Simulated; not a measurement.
# SrMn2As2: which magnetic order is lowest, part 2 of 2

Aim: find out whether SrMn2As2 carries moments, and which collinear order costs least.

Plane-wave spin-polarised DFT; first run at PBE; each input names its own settings.

So far, largest site moment (μB): step 2 (order 1, typed as ferro ++) 2.74; step 3 (order 2, typed as antiferro +−) 3.32; step 4 (run 3 (antiferro q=(0,0,1/2) +−−+)) 3.32.

## 5. Order 4, typed as antiferro q=(0,1/2,0) +−+−

Level of this step: PBE; plane-wave spin-polarised DFT, collinear, PAW, self-consistent single point; PAW set soft_1.

The density is converged from the given moments; the state reached depends on that start.

This order needs a doubled cell of 10 atoms.

This run holds the same structure in another cell (b 4.076 → 8.153 Å, c 14.703 → 7.351 Å).

Contents of input.yaml:

```yaml
crystal:
  lattice:
    - [4.0763099881, 0.0, 0.0]
    - [-4.0763099882, 7.0603760068, 0.0]
    - [0.0, 0.0, 7.351467]
  atoms:
    - { symbol: Sr, position: [0.0, 0.0, 0.0] }
    - { symbol: Sr, position: [0.0, 0.5, 0.0] }
    - { symbol: Mn, position: [0.66666667, 0.166666665, 0.387683], spin: 3.5 }
    - { symbol: Mn, position: [0.66666667, 0.666666665, 0.387683], spin: -3.5 }
    - { symbol: Mn, position: [0.33333333, 0.333333335, 0.612317], spin: 3.5 }
    - { symbol: Mn, position: [0.33333333, 0.833333335, 0.612317], spin: -3.5 }
    - { symbol: As, position: [0.66666667, 0.166666665, 0.717957] }
    - { symbol: As, position: [0.66666667, 0.666666665, 0.717957] }
    - { symbol: As, position: [0.33333333, 0.333333335, 0.282043] }
    - { symbol: As, position: [0.33333333, 0.833333335, 0.282043] }
magnetization:
  spin_polarized: true
kpoints:
  mp_grid: { grid: [10, 5, 4] }
hamiltonian:
  xc: pbe
  pseudopotentials: { kind: paw, paw: { folder: soft_1 } }
scf:
  occupations: { method: fermi_dirac, width: 0.05 }
  lower_state_search: "off"
checkpoint:
  write: ground.run
  compress: false
  write_wavefunctions: false
  write_every: 100000
```

On the command line:

```sh
$ dft run input.yaml --threads 4 --pin off --max-ram 8192MiB --backend cpu --events-out ev --progress --plain --runs-dir out
```

Numbers of over 12 decimals in the logs are rounded to 6 here.

The program printed:

```text
[...]
Crystal: 10 atoms, lattice volume = 211.577 Å³
Basis set: ecut = 420 eV, 4131 PW (Γ)
Bands: 93, of which v1, the nominal top of the filled ones, is band 70 counted from 1 (69 counted from 0)
Symmetry: 4 space group operations
[...]
k-points: 66 of 200
[...]
Starting moments: Σ|m| = 14 μB on 4 of 10 sites
[...]
Free energy (F): -42113.147522 eV
[...]
Internal energy: -42113.089774 eV  (E = F + TS)
E sigma→0 (E₀):  -42113.118648 eV
Entropy (-TS):   -0.057747 eV (-5.775 meV/atom)
Fermi energy:    10.686136 eV
[...]
[key lines of the parts left out:]
SCF converged after 13 iterations
Magnetization: 0.0000 μB (70.0000 up, 70.0000 down)
```

Elapsed: 20 s, on 4 threads of Intel Xeon Platinum 8375C at 2.90GHz (Ice Lake), shared host; peak memory 1.8 GiB; 76 s of CPU time.

The run ends antiferromagnetic, with moments up to 3.24 μB, 32.4 meV an atom below the first run in free energy.

## 6. Run 5 (antiferro q=(0,1/2,0) +−−+)

This order needs a doubled cell of 10 atoms.

input.yaml, as its differences from that of step 5:

```diff
@@ -10,4 +10,4 @@
     - { symbol: Mn, position: [0.66666667, 0.666666665, 0.387683], spin: -3.5 }
-    - { symbol: Mn, position: [0.33333333, 0.333333335, 0.612317], spin: 3.5 }
-    - { symbol: Mn, position: [0.33333333, 0.833333335, 0.612317], spin: -3.5 }
+    - { symbol: Mn, position: [0.33333333, 0.333333335, 0.612317], spin: -3.5 }
+    - { symbol: Mn, position: [0.33333333, 0.833333335, 0.612317], spin: 3.5 }
     - { symbol: As, position: [0.66666667, 0.166666665, 0.717957] }
```

The program printed:

```text
[...]
Crystal: 10 atoms, lattice volume = 211.577 Å³
Basis set: ecut = 420 eV, 4131 PW (Γ)
Bands: 93, of which v1, the nominal top of the filled ones, is band 70 counted from 1 (69 counted from 0)
Symmetry: 4 space group operations
[...]
k-points: 66 of 200
[...]
Starting moments: Σ|m| = 14 μB on 4 of 10 sites
[...]
Free energy (F): -42113.571924 eV
[...]
Internal energy: -42113.553012 eV  (E = F + TS)
E sigma→0 (E₀):  -42113.562468 eV
Entropy (-TS):   -0.018913 eV (-1.891 meV/atom)
Fermi energy:    10.764582 eV
[...]
[key lines of the parts left out:]
SCF converged after 15 iterations
Magnetization: 0.0000 μB (70.0000 up, 70.0000 down)
```

The job ended after 17 s (4 threads; peak memory 1.8 GiB; 67 s of CPU time).

The run ends antiferromagnetic, with moments up to 3.38 μB, 74.8 meV an atom below the first run in free energy.

## 7. The states side by side

Lowest of the starts tried; no proof of the ground state. Ranking, by row:

| typed order | final state | order kept | energy over the lowest (meV an atom) | energy (meV a magnetic atom) | largest moment (μB) | net moment (μB a cell) | atoms |
| --- | --- | --- | --- | --- | --- | --- | --- |
| antiferro +- | antiferromagnetic | yes | 0 | 0 | 3.318 | 0 | 5 |
| antiferro q=(0,0,1/2) +--+ | antiferromagnetic | yes | 3.886 | 9.715 | 3.324 | 0 | 10 |
| antiferro q=(0,1/2,0) +--+ | antiferromagnetic | yes | 30.97 | 77.43 | 3.382 | 0 | 10 |
| antiferro q=(0,1/2,0) +-+- | antiferromagnetic | yes | 73.41 | 183.5 | 3.239 | 0 | 10 |
| ferro ++ | ferromagnetic | yes | 105.8 | 264.5 | 2.74 | 5.805 | 5 |

## 8. Check by the couplings

Couplings from a run on the lowest state (constrained moments), the nearest shells, then any above a tenth of the largest J:

| pair | distance (Å) | mean J (meV) | range within the shell (meV) |
| --- | --- | --- | --- |
| Mn–Mn | 2.88 | -39.1 | 0 |
| Mn–Mn | 4.08 | -13.6 | 0 |
| Mn–Mn | 4.99 | -4.95 | 0 |
| Mn–Mn | 6.17 | -0.0659 | 0 |
| Mn–Mn | 6.44 | -1.16 | 0 |
| Mn–Mn | 7.06 | -0.389 | 0 |
| Mn–Mn | 7.35 | 0.605 | 0 |
| Mn–Mn | 7.39 | -0.944 | 0 |

With E = −Σ J e·e over ordered pairs, summed pair by pair out to 11.74 Å, the orders cost (meV a magnetic atom):

| typed order | self-consistent | from the couplings |
| --- | --- | --- |
| antiferro +- | 0.0 | 0.0 |
| antiferro q=(0,0,1/2) +--+ | 9.7 | 9.8 |
| antiferro q=(0,1/2,0) +--+ | 77.4 | 1.3 |
| antiferro q=(0,1/2,0) +-+- | 183.5 | 48.8 |
| ferro ++ | 264.5 | 268.7 |

## 9. Outcome

| Quantity | Value |
| --- | --- |
| lowest state found | antiferromagnetic (typed antiferro +−) |
| largest site moment in that state | 3.32 μB |
| net moment a cell in that state | 0 μB |
| next state | antiferromagnetic, 9.72 meV a magnetic atom higher |

**Reading.** Of the runs that finished, the antiferromagnetic state from the start «antiferro +−» lies lowest, with moments up to 3.32 μB, 9.7 meV a magnetic atom below the next, another antiferromagnetic state. A coupling run on the lowest state with moments reads a negative rotation (-7.1 meV a cell at q = (0.00, 0.30, 0.00) of its cell, a point of a coarse mesh), so another order, collinear or not, may lie lower; for orders in the ranking the self-consistent energies outweigh this reading. The couplings rank the orders otherwise than the self-consistent runs; why was not tested.

What this leaves open: Only free energies at a smearing of 0.05 eV are compared; with states at the Fermi level the differences shift at zero width. Only 5 distinct end states were reached, which is no proof of the ground state: further patterns and wavevectors are not in the ranking. Computed site moments are spin alone, inside a sphere; measured ones hold the orbital part as well. The cell is a computed entry of a database, at its computed volume; whether it is the phase that this substance takes at low temperature was not checked, so the results belong to this structure alone. The program's own search for lower states was off in the run that this rests on.

Comparison with the measured values:

```
        quantity  measured            PBE
moment (Mn) (μB)       3.6  3.32 (-7.8 %)
```

Measured values from arxiv:1605.02052 (2016).

Verdict: The moment is off by -7.8 %. No cell relaxation is part of this session.

[Logs and program files are shortened in this print: banners, set-up blocks, solver, clock and traceback lines can be left out without a mark of their own.]

[Logs are printed without paths, hosts, clocks, repeated set-up lines and the standing remarks that a program may print on its own settings, such as how far it seeks lower states.]

[Hosts, paths, dates, database ids (printed as entryN), source tags and the programs' standing remarks are cut or masked in the printed files.]

[Where a cell is said to come from a database of computed structures, the database is the Materials Project.]
